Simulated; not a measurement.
# V_Cl-H (+1) in a 40-atom cell of ThCl4 (I4_1/amd), part 2 of 2

Aim: the structure, spin and electronic states of V_Cl-H in ThCl4 (I4_1/amd) with charge +1. The model is a cell of 40 host atoms with 1 Cl taken out and 1 H put in.

Plane-wave PAW DFT, PBEsol and r2SCAN; relaxation and single points of a defect supercell at fixed charge in a uniform background.

So far: The starting structure; Relaxation, PBEsol.

### 2. Relaxation, PBEsol (continued)

Level of this step: plane-wave PAW DFT, PBEsol; relaxation of all atoms of a defect supercell at fixed charge in a uniform background.

Relaxation path:

```csv
step,energy less that of the first step (eV),largest force component (eV/Å)
1,0.0000,7.5065
2,-1.6628,1.6054
3,-2.1952,0.5336
4,-2.3588,0.2854
5,-2.4457,0.0868
6,-2.4819,0.0665
7,-2.5016,0.0562
8,-2.5124,0.0748
9,-2.5191,0.0670
10,-2.5269,0.0416
11,-2.5403,0.0585
12,-2.5532,0.0496
13,-2.5602,0.0822
14,-2.5507,0.1734
15,-2.5524,0.1347
16,-2.5624,0.0087
17,-2.5630,0.0089
18,-2.5631,0.0088
```

Relaxation steps 14, 15 were tried and not accepted.

The atoms that moved most (Å, from the sites as typed, ahead of the random displacement, the mean shift of all atoms taken out):

```csv
atom,dx,dy,dz,length
H40,0.819,-0.012,-0.999,1.292
Cl23,-0.057,0.217,-0.627,0.665
Th4,-0.019,0.242,0.320,0.402
Cl35,-0.027,-0.121,0.206,0.240
Th7,-0.051,-0.198,-0.126,0.240
Cl24,0.041,0.184,0.145,0.239
Cl12,-0.005,0.218,-0.086,0.235
Cl30,-0.025,-0.196,-0.030,0.200
```

Final coordinates:

```xyz
40
Lattice="0.0000 8.4476 7.4971 8.4476 0.0000 7.4971 8.4476 8.4476 0.0000" Properties=species:S:1:pos:R:3 pbc="T T T"
Th   12.7176    8.4263    5.6323
Th    8.4315    4.2128    9.4334
Th    4.1744    8.4312    5.6376
Th    8.4314   12.9130    9.6946
Th   -0.0136   -0.0151    0.0011
Th    4.1743    4.2132    3.8177
Th    8.3995    8.2490    7.3746
Th   12.6875   12.6569   11.3005
Cl    8.4215    2.6144    6.9814
Cl    4.2572    6.8712    3.2422
Cl   12.5271   15.3247   10.7428
Cl   10.0124    8.6652    4.9919
Cl    5.7719    4.2621    8.8742
Cl    9.9728    8.3824   12.5774
Cl    5.8317   12.7244    8.9536
Cl    6.8372    4.2694    4.4832
Cl   11.0510    8.2890    7.9666
Cl   15.3384   12.6641   11.8597
Cl    2.6264    8.5249    8.0669
Cl   12.7350    5.7707    6.2054
Cl    8.3457   10.0418    2.4313
Cl    4.0973    5.7744    6.2140
Cl    8.3934   10.2307    9.2963
Cl    8.4920    7.0641    2.5713
Cl   12.5831   11.0689    6.2270
Cl    8.4253    6.9188    9.8704
Cl    4.2851   11.0786    6.2184
Cl   14.2293    8.4475    8.0584
Cl    1.5159    4.1428    4.3706
Cl    5.7693    8.2504    8.0188
Cl   10.0256   12.6186   11.9635
Cl    4.3727    1.5704    3.2310
Cl    8.5138    5.6650    6.9151
Cl   12.5627   10.0114   10.7200
Cl    8.4238   14.1165    7.1578
Cl   11.0945    4.2090    8.8920
Cl    6.8611    8.5840    5.0602
Cl   11.0259   12.6986    8.9415
Cl    6.9087    8.3911   12.5687
H     9.2701   10.0819    6.1591
```

The largest force component ends at 0.0088 eV/Å, within the tolerance of 0.02 eV/Å. The energy fell by 2.56 eV, counted from the randomly displaced start.

The atoms nearest to the centre after the run:

```csv
atom,distance (Å)
H40,1.532
Cl23,2.505
Th7,2.887
Cl35,3.020
Th4,3.288
Cl29,3.340
Cl18,3.398
Cl12,3.497
Cl37,3.526
```

Neighbours of the added atoms: H40: Cl12 1.98, Th7 2.37, Cl37 3.04 Å.

### 3. Single point

Defect states can disperse in a cell of this size, so the energy is taken again at a 2×2×2 shifted mesh, on the relaxed structure. This run also reports how far each state near the gap is spread, and the spin density at the nuclei.

The sampling is now a 2×2×2 shifted mesh.

Contents of qp1_M1.point/input.yaml:

```yaml
crystal:
  checkpoint: "../qp1_M1.relax.run"
  host: checkpoint
total_charge: 1
basis:
  ecutwfc: 420
  xc_grid: 2
hamiltonian:
  xc: pbesol
kpoints:
  mp_grid: { grid: [2, 2, 2], shift: [0.5, 0.5, 0.5] }
magnetization:
  spin_polarized: true
  initial_magnetization: 1
  spin_locking: { lock_magnetization: hard }
scf:
  occupations: { method: fermi_dirac, width: 0.01 }
  max_iter: 100
output:
  forces: true
  eigenvalues: true
  charged_corrections:
    epsilon: [4.06, 4.06, 3.65]
    static_epsilon: [11.69, 11.69, 6.61]
    defect_position: [0.620679, 0.30619, 0.69381]
  eigenstates: { localisation: true }
  populations: true
  efg: {}
checkpoint:
  read: "../qp1_M1.relax.run"
  write: "../qp1_M1.point.run"
  compress: false
  write_wavefunctions: false
  write_every: 100000
```

The run is started by

```console
$ dft run input.yaml --threads 4 --pin off --max-ram 7536MiB --backend cpu --events-out ev --progress --plain --runs-dir out
```

Numbers of over 12 decimals in the logs are rounded to 6 here.

Log:

```text
[...]
crystal.checkpoint: the structure is that of <dir>, a `relax` run, at its step 18: its result, under pbesol at a charge of 1 e; 40 atoms read, 0 with a starting moment; crystal.structure_sha256 for this input is
Th: projections on atomic orbitals take those of the free atom [Xe 4f14 5d10] 5f0 6s2 6p6 6d2 7s2, of charge +0.00 (hamiltonian.pseudopotentials.projection_atoms); [...]
Th: output.efg is read without spin–orbit coupling, which moves field gradients at and beside such atoms by some per cent and up to a factor of two; PAW files take it under magnetization.noncollinear and magnetization.spin_orbit
[...]
Crystal: 40 atoms, lattice volume = 1070.020 Å³
Basis set: ecut = 420 eV, 20853 PW (Γ), exchange–correlation on 160×160×160 points (8 copies of the dense FFT grid, shifted against one another)
Bands: 197, of which v1, the nominal top of the filled ones, is band 157 counted from 1 (156 counted from 0)
Symmetry: 1 space group operations
[...]
k-points: 4 of 8 (time reversal used)
[...]
Stability of the state it starts from, as read at its close in the collinear treatment: not read negative (Ritz values of 1 − χ₀K, real part plus size of imaginary part, from 0.96 to 1.2, by its mixing steps under no symmetry); [...]
Starting moments: Σ|m| = 1 μB on 40 of 40 sites; this step starts from the density that it was given
[...]
iter 1 solved again at ethr=8.13e-8 eV; its pass at ethr=3.10e-3 eV (dr2=2.54e-4 eV) is discarded
[...]
SCF iter   5: F=-137438.173976 eV  HF=-137438.173976 eV  |F-HF|=7.22e-9  |Δ(HF+E_count)|=   9.13e-8  Δρ=4.29e-7 (↑4.29e-7 ↓4.29e-7)  dr2=1.57e-8  dr2_m=7.91e-11  M=1.000 μB ∫|m|=1.040 μB  ethr=3.19e-11  ⟨swp⟩=3.5  Hψ=4084  notcnv=0
SCF 1 converged in 5 iterations: F = -137438.173976 eV  dr2 = 1.57e-8
[...]
SCF converged after 5 iterations
Magnetization: 1.0000 μB (157.0000 up, 156.0000 down)
Absolute magnetization: 1.0394 μB (∫|ρ↑−ρ↓|, with the PAW one-centre terms)
[...]
Per-site moments (μB) at R_I (Å): [(0.00616422, 1.112849), (0.000534602, 1.099882), (0.000128802, 1.116903), [... 37 left out ...]
Free energy (F): -137438.173976 eV
[...]
Internal energy: -137438.173976 eV  (E = F + TS)
E sigma→0 (E₀):  -137438.173976 eV
Fermi energy:    5.378525 (↑ 6.168989, ↓ 4.998833) eV
[...]
--- Forces (eV/Å), atoms counted from 1 ---
  atom   1  Th    -0.01053988     0.01372303     0.00286743
  atom   2  Th    -0.00818104     0.00626573    -0.00238755
  [... 1 atom left out ...]
  atom   4  Th    -0.01082629     0.01208454     0.00614216
  [... 2 atoms left out ...]
  atom   7  Th     0.00440896     0.00224793    -0.01805426
  [... 4 atoms left out ...]
  atom  12  Cl    -0.00362128     0.00593179     0.00733055
  [... 5 atoms left out ...]
  atom  18  Cl    -0.00822327     0.00135297    -0.00560745
  [... 4 atoms left out ...]
  atom  23  Cl     0.00244936    -0.00560143    -0.00398386
  [... 5 atoms left out ...]
  atom  29  Cl     0.00813442     0.00039520    -0.00104153
  [... 5 atoms left out ...]
  atom  35  Cl     0.00280611    -0.00153443    -0.00355080
  [... 1 atom left out ...]
  atom  37  Cl    -0.00162492    -0.00015689     0.00162195
  atom  38  Cl    -0.00473597    -0.00116232     0.00145227
  [... 1 atom left out ...]
  atom  40  H      0.00085391    -0.00718912     0.00511921
  max |Σ_I F_I| component: 5.11e-5 eV/Å
--- PAW observables at the nuclei: V_zz in 10²¹ V/m², potentials from the cell's mean, atoms counted from 1 ---
  [... 6 lines on atoms farther from the defect left out ...]
  atom   4  Th V_zz =   +18.944847   η = 0.8009   by run symmetry: allowed
            electrostatic potential = -20408.715811 V   contact ρ = 31035286.263054 e/Å³   contact ρ_s (e/Å³): all electrons +0.056908, valence +0.070194
  [... 4 lines on atoms farther from the defect left out ...]
  atom   7  Th V_zz =   -16.067313   η = 0.6228   by run symmetry: allowed
[...]
atom  12  Cl V_zz =    +9.856225   η = 0.4333   by run symmetry: allowed
[...]
atom  18  Cl V_zz =    +5.199984   η = 0.2070   by run symmetry: allowed
[...]
atom  23  Cl V_zz =    +6.804464   η = 0.5699   by run symmetry: allowed
[...]
atom  29  Cl V_zz =    +5.041668   η = 0.3053   by run symmetry: allowed
[...]
atom  35  Cl V_zz =    +5.609794   η = 0.7352   by run symmetry: allowed
[...]
atom  37  Cl V_zz =    +5.170011   η = 0.1494   by run symmetry: allowed
[...]
atom  38  Cl V_zz =    +5.390334   η = 0.4765   by run symmetry: allowed
[...]
atom  40  H  V_zz =    +0.301390   η = 0.1733   by run symmetry: allowed
[...]
F Makov-Payne    = n/a  (the rows are of the electrons' constant alone; dft place-levels tells what screens the charge)
[...]
--- Band table (eV; the first three rows and the last of 8) ---
[...]
[... further k-points left out ...]
--- Löwdin populations: 40 sites ---
  site symbol       q [e]    m [muB]
     0     Th     11.2067     0.0181
     1     Th     11.1973     0.0018
  [... 1 atom left out ...]
     3     Th     11.1869     0.0019
  [... 2 atoms left out ...]
     6     Th     11.2489     0.1758
  [... 4 atoms left out ...]
    11     Cl      7.0783     0.1982
  [... 5 atoms left out ...]
    17     Cl      7.1503     0.0006
  [... 4 atoms left out ...]
    22     Cl      7.1262     0.0075
  [... 5 atoms left out ...]
    28     Cl      7.1551     0.0034
  [... 5 atoms left out ...]
    34     Cl      7.1609     0.0005
  [... 1 atom left out ...]
    36     Cl      7.1446     0.0030
    37     Cl      7.1502     0.0004
  [... 1 atom left out ...]
    39      H      0.9610     0.5377
  spilling = 0.003263 (of n_electrons = 313.000000)
```

Elapsed: 1.7 min, on 4 threads of Arm Neoverse V1, shared host; peak memory 4.2 GiB.

Under PBEsol at a 2×2×2 shifted mesh the largest force component on this structure is 0.02 eV/Å.

States next to the filling edge at the first k-point, on the run's own zero (eigenstates.tsv). The participation number counts the atoms that a state is spread over, of 40; bands count from 0.

```csv
spin,band,energy (eV),occupation,participation,largest share on,share
down,150,3.558,1.00,18.1,Cl21,0.15
down,151,3.578,1.00,21.5,Cl32,0.09
down,152,3.624,1.00,27.4,Cl15,0.06
down,153,3.649,1.00,23.6,Cl11,0.08
down,154,3.670,1.00,17.6,Cl10,0.09
down,155,3.872,1.00,25.8,Cl9,0.08
down,156,6.136,0.00,3.1,H40,0.51
down,157,7.747,0.00,6.2,Th4,0.26
down,158,7.759,0.00,8.8,Th4,0.21
down,159,7.774,0.00,10.8,Th4,0.15
down,160,7.797,0.00,9.9,Th2,0.16
up,151,3.576,1.00,21.5,Cl32,0.09
up,152,3.620,1.00,27.2,Cl15,0.07
up,153,3.647,1.00,23.3,Cl11,0.08
up,154,3.668,1.00,16.8,Cl25,0.09
up,155,3.866,1.00,25.5,Cl9,0.08
up,156,4.610,1.00,3.3,H40,0.44
up,157,7.729,0.00,6.2,Th7,0.27
up,158,7.751,0.00,8.4,Th4,0.20
up,159,7.767,0.00,10.7,Th5,0.16
up,160,7.788,0.00,8.5,Th7,0.24
up,161,7.794,0.00,8.2,Th7,0.25
```

Under PBEsol at the first k-point of a 2×2×2 shifted mesh, the highest filled state is spin up, spread over 3 of 40 atoms, and the lowest empty one, 1.53 eV above it, is spin down, spread over 3 of 40 atoms.

Löwdin populations of the atoms near the centre, and their excess over far atoms of the same element, which can also hold differences between inequivalent host sites (the log counts sites from 0):

```csv
atom,distance from the centre (Å),electrons,excess
H40,1.53,0.961,-
Cl23,2.51,7.126,-0.014
Th7,2.89,11.249,0.051
Cl35,3.02,7.161,0.021
Th4,3.29,11.187,-0.010
Cl29,3.34,7.155,0.015
Cl18,3.40,7.150,0.010
Cl12,3.50,7.078,-0.062
```

The largest moments in the atoms' spheres: H40 0.42, Cl12 0.13, Th7 0.05, Cl33 0.01, Cl23 0.01, Cl11 0.01 μB.

Contact couplings A = (2/3) μ0 ge μB gN μN ρs / (2S h), for each element's most abundant magnetic isotope:

```csv
atom,isotope,distance from the centre (Å),contact spin density (e/Å³),A (MHz)
H40,1H,1.53,1.41,930.8
Cl12,35Cl,3.50,1.13,73.2
Th7,229Th,2.89,2.12,45.4
Cl33,35Cl,5.44,0.0424,2.8
Cl29,35Cl,3.34,0.0422,2.7
Th1,229Th,5.21,-0.112,-2.4
Cl24,35Cl,5.40,0.0350,2.3
Cl11,35Cl,6.94,0.0321,2.1
Th4,229Th,3.29,0.0569,1.2
Cl26,35Cl,5.10,0.0156,1.0
```

### 4. Single point, r2SCAN

r2SCAN on the same structure is run to see how far the result rests on the functional, though not on the errors that semilocal functionals share; the sampling changes too, to one point at (¼, ¼, ¼), so differences hold both changes. This run also reports how far each state near the gap is spread, and the spin density at the nuclei.

The sampling is now one point at (¼, ¼, ¼).

qp1_M1.r2scan/input.yaml, as its differences from qp1_M1.point/input.yaml of step 3:

```diff
@@ -5,8 +5,8 @@
 basis:
-  ecutwfc: 420
+  ecutwfc: 500
   xc_grid: 2
 hamiltonian:
-  xc: pbesol
+  xc: r2scan
 kpoints:
-  mp_grid: { grid: [2, 2, 2], shift: [0.5, 0.5, 0.5] }
+  mp_grid: { grid: [1, 1, 1], shift: [0.25, 0.25, 0.25] }
 magnetization:
@@ -29,4 +29,3 @@
 checkpoint:
-  read: "../qp1_M1.relax.run"
-  write: "../qp1_M1.point.run"
+  write: "../qp1_M1.r2scan.run"
   compress: false
```

Log:

```text
[...]
Warning: This run holds its total moment fixed (magnetization.spin_locking.lock_magnetization: hard) and mixes its density by anderson or broyden (scf.mixing.algorithm, typed or taken by auto). [...]
[...]
Crystal: 40 atoms, lattice volume = 1070.020 Å³
Basis set: ecut = 500 eV, 27159 PW (Γ), exchange–correlation on 180×180×180 points (8 copies of the dense FFT grid, shifted against one another)
Bands: 197, of which v1, the nominal top of the filled ones, is band 157 counted from 1 (156 counted from 0)
Symmetry: 1 space group operations
[...]
k-points: 1
[...]
Starting moments: Σ|m| = 1 μB on 1 of 40 sites
[...]
atom  38  Cl V_zz =    +5.288707   η = 0.4441   by run symmetry: allowed
[...]
atom  40  H  V_zz =    +0.321547   η = 0.2369   by run symmetry: allowed
[...]
--- Band table (eV) ---
[...]
--- Löwdin populations: 40 sites ---
  site symbol       q [e]    m [muB]
     0     Th     11.0439     0.0126
     1     Th     11.0352     0.0016
  [... 1 atom left out ...]
     3     Th     11.0308     0.0011
  [... 2 atoms left out ...]
     6     Th     11.0825     0.1573
  [... 4 atoms left out ...]
    11     Cl      7.1255     0.1927
  [... 5 atoms left out ...]
    17     Cl      7.1935     0.0003
  [... 4 atoms left out ...]
    22     Cl      7.1694     0.0073
  [... 5 atoms left out ...]
    28     Cl      7.1969     0.0022
  [... 5 atoms left out ...]
    34     Cl      7.2043     0.0004
  [... 1 atom left out ...]
    36     Cl      7.1857     0.0029
    37     Cl      7.1920     0.0003
  [... 1 atom left out ...]
    39      H      0.9656     0.5799
  spilling = 0.003196 (of n_electrons = 313.000000)
[key lines of the parts left out:]
SCF converged after 16 iterations
Magnetization: 1.0000 μB (157.0000 up, 156.0000 down)
Free energy (F): -139663.120837 eV
Fermi energy:    5.354780 (↑ 6.075489, ↓ 5.084946) eV
```

Run time: 88 s. Hardware: 4 threads; peak memory 3.6 GiB; 5.6 min of CPU time.

Under r2SCAN at one point at (¼, ¼, ¼) the largest force component on this structure is 0.22 eV/Å, so it isn't at rest in these settings.

Under r2SCAN at one point at (¼, ¼, ¼), the highest filled state is spin up, spread over 3 of 40 atoms, and the lowest empty one, 2.42 eV above it, is spin down, spread over 3 of 40 atoms.

The largest moments in the atoms' spheres: H40 0.46, Cl12 0.13, Th7 0.04, Cl23 0.01, Cl33 0.01, Cl11 0.01 μB.

Isotropic hyperfine couplings from the contact spin densities (Fermi contact term with core polarisation, no dipolar part), the largest:

```csv
atom,isotope,distance from the centre (Å),contact spin density (e/Å³),A (MHz)
H40,1H,1.53,1.61,1069.7
Cl12,35Cl,3.50,1.57,102.3
Th7,229Th,2.89,2.65,56.5
Th1,229Th,5.21,-0.192,-4.1
Cl29,35Cl,3.34,0.0578,3.8
```

From the caveats of place-levels on the PBEsol run of this state at a 2×2×2 shifted mesh, each cut to its opening words:

- charge +1 (1 μB): flagged: stability check not made

### 5. Results

* charge: +1
* total moment: 1.00 μB, locked in the input
* energy gained in the first finished relaxation of this state as set up: 2.56 eV, from the start as set up
* largest displacement from the places given at the start (PBEsol): 1.29 Å
* atoms nearest to the centre (PBEsol): H 1.53, Cl 2.51, Th 2.89, Cl 3.02, Th 3.29, Cl 3.34, Cl 3.40 Å
* correction by place-levels, image charge and alignment (PBEsol): 0.01 eV
* highest filled state at the first k-point (PBEsol, 2×2×2 shifted mesh): spin up, spread over 3 of 40 atoms
* lowest empty state at the first k-point (PBEsol, 2×2×2 shifted mesh): 1.53 eV above it, spin down, spread over 3 of 40 atoms
* largest moment in an atom's sphere (PBEsol, 2×2×2 shifted mesh): 0.42 μB on H40
* largest contact hyperfine coupling (PBEsol, 2×2×2 shifted mesh): 931 MHz (1H, H40)
* highest filled state at the first k-point (r2SCAN, one point at (¼, ¼, ¼)): spin up, spread over 3 of 40 atoms
* lowest empty state at the first k-point (r2SCAN, one point at (¼, ¼, ¼)): 2.42 eV above it, spin down, spread over 3 of 40 atoms
* largest moment in an atom's sphere (r2SCAN, one point at (¼, ¼, ¼)): 0.46 μB on H40

At charge +1 the cell relaxes by 2.56 eV from its start (a figure that depends in part on that start) in its first finished relaxation; after the last one (PBEsol) atoms stand up to 1.29 Å from the places given at the start; at the first k-point (PBEsol, 2×2×2 shifted mesh) the highest filled state is spread over 3 of 40 atoms and the lowest empty one lies 1.53 eV above it. place-levels (PBEsol) holds charge +1 at 1 μB, and puts (+1/0) at 0.54 eV above the valence top, with a gap of 3.72 eV. The energy fell by 2.563 eV from the randomly displaced start; against the sites as typed, H40 ends farthest off, by 1.29 Å, once the mean shift is taken out. Against a neutral run at the same places, place-levels reads the difference in charge as narrow (1.30 Å where it is widest against the cell, wide from 1.62 Å); the carrier so read can be that of either run. What this leaves open (PBEsol results): PBEsol makes the gap too small and tends to spread out bound carriers; spin–orbit coupling, which can matter with heavy atoms, is left out.

[Logs are printed without paths, hosts, clocks, repeated set-up lines and the standing remarks that a program may print on its own settings, such as how far it seeks lower states.]

[Hosts, paths, dates, database ids (printed as entryN), source tags and the programs' standing remarks are cut or masked in the printed files.]

[A defect's name tells the site on which it was built; relaxed atoms can leave that site.]

[For some hosts the program warned that the k-mesh of the response run may be too coarse for force constants and the static dielectric constant; such warnings are not shown here.]
